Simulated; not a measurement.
## Formation energy and levels of the substitutional impurity Zr_Be in BeH2 (Ibam)

Charge states of Zr_Be in BeH2 (Ibam), set against the band edges. Model: a cell of 72 host atoms with 1 Be taken out and 1 Zr put in.

Main program and level: unnamed code; place-levels on PBEsol runs: charge-transition levels and formation energies with image-charge correction and potential alignment at the atomic sites; PAW set soft_1.

### Step 1. The structure

The cell holds 72 atoms: 23 Be, 1 Zr and 48 H. Cell: a = 11.554 Å, b = 8.530 Å, c = 9.624 Å, α = 78.8°, β = 46.4°, γ = 54.8°. It derives from BeH2 (space group Ibam). Nearest the centre at fractional (0.125, 0.625, 0.875): Zr5 at 0.00 Å, H33 at 1.44 Å, H37 at 1.44 Å, H65 at 1.44 Å, H28 at 1.44 Å, Be10 at 2.44 Å, Be20 at 2.44 Å, Be13 at 2.44 Å.

The host's dielectric constants go in as inputs: (3.63, 3.74, 3.59) for the electrons alone, (4.37, 5.16, 5.26) with the ions, computed on the host (DFPT, PBEsol).

The cell's shortest repeat is 8.0 Å.

### Step 2. The runs of each charge state

Levels follow from differences of total energies between charge states, each relaxed by itself.

Each atom starts 0.08 Å or so off its site in a random direction: a symmetric start keeps its symmetry, and would miss off-centre moves and Jahn–Teller distortions. Forces are taken at the zone centre alone. The cell holds 1 electron more than the neutral one, with a uniform background that keeps it neutral on the whole. The electron count is odd, so at least one spin is unpaired; this run locks the moment at 1 μB.

The sampling was tested on the host first: at the k-points planned (1x1x1 Gamma-centred) its energy lies 0.016 eV an atom from the dense-mesh value, under the bound of 0.02 eV set for this test; that bounds the host's error, not the defect's.

One state's input; the others differ in charge, spin, start and seed, and in occupations where the table says so.

Input file qm1_M1.relax/input.yaml:

```yaml
crystal:
  lattice:
    - [0.0, 8.75658327, 7.53734062]
    - [3.99293485, 0.0, 7.53734062]
    - [3.99293485, 8.75658327, 0.0]
  atoms:
    - { symbol: Be, position: [0.125, 0.625, 0.375] }
    - { symbol: Be, position: [0.375, 0.875, 0.625] }
[... 2 atom lines left out ...]
    - { symbol: Zr, position: [0.125, 0.625, 0.875] }
[... 4 atom lines left out ...]
    - { symbol: Be, position: [0.27468749, 0.72531251, 0.89340648] }
[... 2 atom lines left out ...]
    - { symbol: Be, position: [0.14340648, 0.35659352, 0.02468749] }
[... 6 atom lines left out ...]
    - { symbol: Be, position: [0.85659352, 0.64340648, 0.97531251] }
    - { symbol: Be, position: [0.22531251, 0.77468749, 0.60659352] }
[... 4 atom lines left out ...]
    - { symbol: H, position: [0.41188844, 0.24211204, 0.49855818] }
[... 1 atom line left out ...]
    - { symbol: H, position: [0.91188844, 0.74211204, 0.99855818] }
[... 3 atom lines left out ...]
    - { symbol: H, position: [0.75788796, 0.58811156, 0.15255866] }
    - { symbol: H, position: [0.24855818, 0.59744134, 0.66188844] }
[... 1 atom line left out ...]
    - { symbol: H, position: [0.74855818, 0.09744134, 0.16188844] }
[... 1 atom line left out ...]
    - { symbol: H, position: [0.09744134, 0.74855818, 0.99211204] }
[... 1 atom line left out ...]
    - { symbol: H, position: [0.59744134, 0.24855818, 0.49211204] }
[... 4 atom lines left out ...]
    - { symbol: H, position: [0.96955135, 0.53044865, 0.21069923] }
[... 1 atom line left out ...]
    - { symbol: H, position: [0.46069923, 0.53930077, 0.71955135] }
[... 2 atom lines left out ...]
    - { symbol: H, position: [0.03044865, 0.46955135, 0.78930077] }
[... 3 atom lines left out ...]
    - { symbol: H, position: [0.03930077, 0.96069923, 0.78044865] }
[... 4 atom lines left out ...]
    - { symbol: H, position: [0.40255866, 0.75144182, 0.50788796] }
[... 3 atom lines left out ...]
    - { symbol: H, position: [0.25144182, 0.90255866, 0.83811156] }
[... 2 atom lines left out ...]
    - { symbol: H, position: [0.24211204, 0.41188844, 0.84744134] }
[... 1 atom line left out ...]
    - { symbol: H, position: [0.74211204, 0.91188844, 0.34744134] }
[... 4 atom lines left out ...]
    - { symbol: H, position: [0.83811156, 0.00788796, 0.75144182] }
  host:
    repeats: [1, 1, 1]
    atoms:
      - { symbol: Be, position: [0.125, 0.625, 0.375] }
      - { symbol: Be, position: [0.375, 0.875, 0.625] }
      # ... 70 more atoms of the perfect host
total_charge: -1
basis:
  ecutwfc: 420
  xc_grid: 2
hamiltonian:
  xc: pbesol
  pseudopotentials: { kind: paw, paw: { folder: soft_1 }, xc_functional: pbe }
kpoints:
  mp_grid: { grid: [1, 1, 1] }
magnetization:
  spin_polarized: true
  initial_magnetization: 1
  spin_locking: { lock_magnetization: hard }
scf:
  occupations: { method: fixed }
  max_iter: 80
output:
  forces: true
  charged_corrections:
    epsilon: [3.63, 3.74, 3.59]
    static_epsilon: [4.37, 5.16, 5.26]
    defect_position: [0.125, 0.625, 0.875]
relax:
  f_tol: 0.02
  max_steps: 80
  random_displacement: { amplitude: 0.08, seed: 4194 }
checkpoint:
  write: "../qm1_M1.relax.run"
  compress: false
  write_wavefunctions: true
  write_every: 100000
```

Run with:

```sh
$ dft run input.yaml --threads 4 --pin off --max-ram 15073MiB --backend cpu --events-out ev --progress --plain --runs-dir out
```

The run of this state that the levels use, under PBEsol:

Input file qm1_M1.point/input.yaml:

```yaml
crystal:
  checkpoint: "../qm1_M1.relax.run"
  host: checkpoint
total_charge: -1
basis:
  ecutwfc: 420
  xc_grid: 2
hamiltonian:
  xc: pbesol
  pseudopotentials: { kind: paw, paw: { folder: soft_1 }, xc_functional: pbe }
kpoints:
  mp_grid: { grid: [1, 1, 1] }
magnetization:
  spin_polarized: true
  initial_magnetization: 1
  spin_locking: { lock_magnetization: hard }
scf:
  occupations: { method: fixed }
  max_iter: 80
output:
  forces: true
  eigenvalues: true
  charged_corrections:
    epsilon: [3.63, 3.74, 3.59]
    static_epsilon: [4.37, 5.16, 5.26]
    defect_position: [0.125, 0.625, 0.875]
  eigenstates: { localisation: true }
  populations: true
  efg: {}
  band_densities: [{ bands: [v1, v1] }, { bands: [c1, c1] }]
  write_density: true
  write_potential: true
  volumetric_format: npy
  elf: true
checkpoint:
  read: "../qm1_M1.relax.run"
  write: "../qm1_M1.point.run"
  compress: false
  write_wavefunctions: false
  write_every: 100000
```

Relaxations under PBEsol at the zone centre alone; times on 4 threads of Arm Neoverse V1, shared host:

```csv
charge,moment (μB),occupations,outcome,steps,largest displacement against the far atoms (Å),time
−1,1,fixed,converged,7,0.51,29 s
0,0,fixed,converged,18,0.84,34 s
+1,1,fixed,converged,10,0.80,37 s
```

Single points under PBEsol at the zone centre alone; times on 4 threads of Arm Neoverse V1, shared host:

```csv
charge,moment (μB),occupations,outcome,time
−1,1,fixed,converged,8.4 s
0,0,fixed,converged,1.9 s
+1,1,fixed,converged,7.9 s
```

Distances (Å) from Zr5 to the nearest atoms after relaxation with PBEsol:

```
charge  moment (μB)      1.      2.      3.      4.      5.      6.
    −1            1  H 1.93  H 1.93  H 1.93  H 1.93  H 2.36  H 2.37
     0            0  H 1.90  H 1.90  H 1.95  H 1.95  H 2.17  H 2.17
    +1            1  H 1.90  H 1.90  H 1.94  H 1.94  H 2.17  H 2.17
```

### Step 3. place-levels, PBEsol, the zone centre alone

A charged cell interacts with its images and the background, and its potential has another zero than the host's. place-levels removes the first by a point-charge model, screened by the static dielectric constant since the ions have relaxed around the charge, and the second by comparing potentials at atoms far from the defect.

The host is a run of the defect-free crystal in the same cutoffs, grids and k-points, so that basis and sampling errors cancel in part in the differences. Its band edges come from a run of the primitive cell that searches the zone for them. Chemical potentials are energies per atom of Be (hcp) and Zr (hcp), run with the same functional and cutoff.

Input file levels.point.yaml:

```yaml
host:
  run: host.point.run
  levels_from: { run: edges.point.run }
states: [qm1_M1.point.run, q0.point.run, qp1_M1.point.run]
geometry_from:
  qm1_M1.point.run: qm1_M1.relax.run
  q0.point.run: q0.relax.run
  qp1_M1.point.run: qp1_M1.relax.run
  host.point.run: host.relax.run
chemical_potentials:
  Be:
    energy: -90.352564
    dataset: "<sha256 of the dataset>"
  Zr:
    energy: -4128.657741
    dataset: "<sha256 of the dataset>"
epsilon: [3.63, 3.74, 3.59]
static_epsilon: [4.37, 5.16, 5.26]
vertical:
  - { from: qm1_M1.point.run, to: qm1_M1.point_neutral.run }
  - { from: qp1_M1.point.run, to: qp1_M1.point_neutral.run }
```

Run with:

```sh
$ dft place-levels levels.point.yaml -- --threads 4 --pin off --max-ram 15073MiB
```

Numbers of over 12 decimals in the logs are rounded to 6 here.

What it wrote:

```text
[... repeated set-up lines and file paths are left out, and long positions are rounded to six places ...]
(+1/0) 2.802 eV above the valence edge, 2.176 eV under the conduction edge
(0/-1) 4.379 eV above the valence edge, 0.599 eV under the conduction edge
formation energy of charge +1: -1.350 eV with the Fermi level at the valence edge
formation energy of charge 0: +1.452 eV with the Fermi level at the valence edge
formation energy of charge -1: +5.831 eV with the Fermi level at the valence edge
vertical -1 to 0: no energy, since no alignment is typed
  the change from vertical[0].from (qm1_M1.point.run) to vertical[0].to (qm1_M1.point_neutral.run): by its potential at epsilon [3.63, 3.74, 3.59] it stands at 0.111 0.612 0.859, with an rms radius of about 2.1 Å (1.2 1.2 1.2 Å across the planes of the cell's [...]
vertical +1 to 0: no energy, since no alignment is typed
  the change from vertical[1].from (qp1_M1.point.run) to vertical[1].to (qp1_M1.point_neutral.run): by its spins about the atoms it stands at 0.064 0.700 0.950, with an rms radius of about 2.1 Å (1.3 1.2 1.2 Å across the planes of the cell's vectors); [...]
  edges by pbesol of host.levels_from (edges.point.run), its mesh sampled to repeats of 31.94 Å (the valence edge +0.008 eV and the conduction edge -0.013 eV from those of the host's own run), gap 4.978 eV; the host is sampled to repeats of 7.99 Å
  the defect's cells are sampled to repeats of 7.99 Å, like sampling
  charge +1: -6959.7154 eV with its correction of +1.049 eV, at epsilon [4.37, 5.16, 5.26], aligned at sites: +0.5298 eV, mean over 13 atomic sites at or beyond 3.99 Å from the defect at [0.1250, 0.6250, 0.8750], with +0.000000 for the charge's moments and [...]
  charge 0: +0.000 eV for its dipole among its images, +0.000 omitted
  charge -1: -6954.5025 eV with its correction of -0.198 eV, at epsilon [4.37, 5.16, 5.26], aligned at sites: +0.7174 eV, mean over 13 atomic sites at or beyond 3.99 Å from the defect at [0.1250, 0.6250, 0.8750], with +0.000000 for the charge's moments and [...]
  of states[2] (qp1_M1.point.run): it parts from the run at its places by a charge that spreads by about 1.3 Å along one vector (1.1 Å or more is wide), by the spins about the atoms, where the cell does not tell a trapped carrier from a band state. [...]
  of states[1] (q0.point.run): its only k-point is the zone centre, where a defect's energies can be off by tenths of an eV or more: see "From the zone centre to a mesh" in the quickstart; [...]
  of states[0] (qm1_M1.point.run): it parts from the run at its places by a charge that spreads by about 1.2 Å along one vector (1.1 Å or more is wide), by its potential at epsilon [3.63, 3.74, 3.59], taken for that of held ions (one typed too small widens [...]
  of vertical[0].from (qm1_M1.point.run): its only k-point is the zone centre, where a defect's energies can be off by tenths of an eV or more: see "From the zone centre to a mesh" in the quickstart; [...]
  of vertical[0].to (qm1_M1.point_neutral.run): its only k-point is the zone centre, where a defect's energies can be off by tenths of an eV or more: see "From the zone centre to a mesh" in the quickstart; [...]
  of vertical[1].from (qp1_M1.point.run): its only k-point is the zone centre, where a defect's energies can be off by tenths of an eV or more: see "From the zone centre to a mesh" in the quickstart; stability_check_not_made; [...]
  of vertical[1].to (qp1_M1.point_neutral.run): its only k-point is the zone centre, where a defect's energies can be off by tenths of an eV or more: see "From the zone centre to a mesh" in the quickstart
```

Wall time 0.4 s (4 threads of Arm Neoverse V1, shared host).

Under PBEsol the gap is 4.98 eV, (+1/0) 2.80, (0/−1) 4.38 eV.

Levels between the charges placed, in eV above the valence top:

```csv
,gap (eV),(+1/0),(0/−1)
PBEsol,4.98,2.80,4.38
```

Corrections by state:

```
charge  moment (μB)  image terms and alignment (eV)  band filling (eV)                               ε used  over the lowest of its charge, as the program ranks them, band filling apart (eV)
    +1          1.0                           1.049                  -  principal values (4.37, 5.16, 5.26)                                                                              0.000
     0          0.0                           0.000                  -                                    -                                                                              0.000
    −1          1.0                          -0.198                  -  principal values (4.37, 5.16, 5.26)                                                                              0.000
```

The charged structures listed were also run neutral, and place-levels reads from each pair, by the potential or the spins, how wide the charge is by which they differ; that can be the carrier of either run.

| charge | rms radius (Å) | spread where it is widest against the cell (Å) | wide from (Å) | reading |
| --- | --- | --- | --- | --- |
| +1 | 2.1 | 1.27 | 1.13 | wide |
| −1 | 2.1 | 1.24 | 1.13 | wide |

The neutral runs of these pairs need not share the spin of the lowest neutral state, and very wide values only mean spread over the cell.

From the program's caveats on the states, each cut to its opening words:

- charge +1 (1 μB): it parts from the run at its places by a charge that spreads by about 1.3 Å along one vector (1.1 Å or more is wide), by the spins about the atoms, where the [...]
- charge +1 (1 μB), 0, −1 (1 μB): its only k-point is the zone centre, where a defect's energies can be off by tenths of an eV or more
- charge +1 (1 μB): its alignment with the host at atomic sites is doubtful: the mean over the far sites moves by +0.1811 eV from their farther parts to their nearer, more than [...]
- charge +1 (1 μB), −1 (1 μB): flagged: stability check not made
- charge 0: its alignment with the host at atomic sites is doubtful: the mean over the far sites moves by +0.1666 eV from their farther parts to their nearer, more than [...]
- charge −1 (1 μB): it parts from the run at its places by a charge that spreads by about 1.2 Å along one vector (1.1 Å or more is wide), by its potential at epsilon [3.63, 3.74, [...]
- charge −1 (1 μB): its alignment with the host at atomic sites is doubtful: the mean over the far sites moves by +0.0958 eV from their farther parts to their nearer, more than [...]
- charge −1 (1 μB): its displacements don't fall off away from the defect: farther atoms stand 0.051 Å off the host's places

Chemical potentials of the elements' reference phases, run alike. Formation energies (elemental references), with the Fermi level at the valence top and at the conduction bottom (gap 4.98 eV):

```
charge  at valence top (eV)  at conduction bottom (eV)  correction included (eV)
    +1                -1.35                       3.63                      1.05
     0                 1.45                       1.45                      0.00
    −1                 5.83                       0.85                     -0.20
```

```tsv
Fermi level (eV)	lowest formation energy (eV)
0.00	-1.35
0.45	-0.90
0.90	-0.45
1.36	0.01
1.81	0.46
2.26	0.91
2.72	1.37
3.17	1.45
3.62	1.45
4.07	1.45
4.53	1.30
4.98	0.85
```

### Step 4. place-levels, PBEsol, threads 1

qm1_M1.s0/input.yaml, as its differences from qm1_M1.point/input.yaml of step 2:

```diff
@@ -26,13 +26,4 @@
     defect_position: [0.125, 0.625, 0.875]
-  eigenstates: { localisation: true }
-  populations: true
-  efg: {}
-  band_densities: [{ bands: [v1, v1] }, { bands: [c1, c1] }]
-  write_density: true
-  write_potential: true
-  volumetric_format: npy
-  elf: true
 checkpoint:
-  read: "../qm1_M1.relax.run"
-  write: "../qm1_M1.point.run"
+  write: "../qm1_M1.s0.run"
   compress: false
```

Wall time 22 s (1 thread); peak memory 0.83 GiB.

Input file levels.s0.yaml:

```yaml
host:
  run: host.s0.run
  levels_from: { run: edges.s0.run }
states: [qm1_M1.s0.run, q0.s0.run, qp1_M1.s0.run]
geometry_from:
  qm1_M1.s0.run: qm1_M1.relax.run
  q0.s0.run: q0.relax.run
  qp1_M1.s0.run: qp1_M1.relax.run
  host.s0.run: host.relax.run
```

Run with:

```sh
$ dft place-levels levels.s0.yaml -- --threads 1 --pin off --max-ram 15073MiB
```

What it wrote:

```text
(+1/0) 2.802 eV above the valence edge, 2.176 eV under the conduction edge
(0/-1) 4.379 eV above the valence edge, 0.599 eV under the conduction edge
  edges by pbesol of host.levels_from (edges.s0.run), its mesh sampled to repeats of 31.94 Å (the valence edge +0.008 eV and the conduction edge -0.013 eV from those of the host's own run), gap 4.978 eV; the host is sampled to repeats of 7.99 Å
[... the lines on each state left out ...]
```

The job ended after 0.24 s (1 thread).

Under PBEsol the gap is 4.98 eV, (+1/0) 2.80, (0/−1) 4.38 eV; the stage before (PBEsol) gave a gap of 4.98 eV and levels within 0.00 eV of these.

### Step 5. place-levels, PBEsol, threads 2

qm1_M1.s1/input.yaml, as its differences from qm1_M1.s0/input.yaml of step 4:

```diff
@@ -27,3 +27,3 @@
 checkpoint:
-  write: "../qm1_M1.s0.run"
+  write: "../qm1_M1.s1.run"
   compress: false
```

The job ended after 12 s (2 threads; peak memory 0.85 GiB; 23 s of CPU time).

Input file levels.s1.yaml:

```yaml
host:
  run: host.s1.run
  levels_from: { run: edges.s1.run }
states: [qm1_M1.s1.run, q0.s1.run, qp1_M1.s1.run]
geometry_from:
  qm1_M1.s1.run: qm1_M1.relax.run
  q0.s1.run: q0.relax.run
  qp1_M1.s1.run: qp1_M1.relax.run
  host.s1.run: host.relax.run
```

Run with:

```sh
$ dft place-levels levels.s1.yaml -- --threads 2 --pin off --max-ram 15073MiB
```

What it wrote:

```text
(+1/0) 2.802 eV above the valence edge, 2.176 eV under the conduction edge
(0/-1) 4.379 eV above the valence edge, 0.599 eV under the conduction edge
[...]
[... the lines on each state left out ...]
```

Run time: 0.26 s. Hardware: 2 threads.

Under PBEsol the gap is 4.98 eV, (+1/0) 2.80, (0/−1) 4.38 eV; the stage before (PBEsol) gave a gap of 4.98 eV and levels within 0.00 eV of these.

[end of part 1 of 2]

[Logs are printed without paths, hosts, clocks, repeated set-up lines and the standing remarks that a program may print on its own settings, such as how far it seeks lower states.]

[Hosts, paths, dates, database ids (printed as entryN), source tags and the programs' standing remarks are cut or masked in the printed files.]

[Where a table of states has a column of steps, it counts the stored structures, which are thinned; the runs took as many ionic steps or more.]

[A defect's name tells the site on which it was built; relaxed atoms can leave that site.]

[For some hosts the program warned that the k-mesh of the response run may be too coarse for force constants and the static dielectric constant; such warnings are not shown here.]
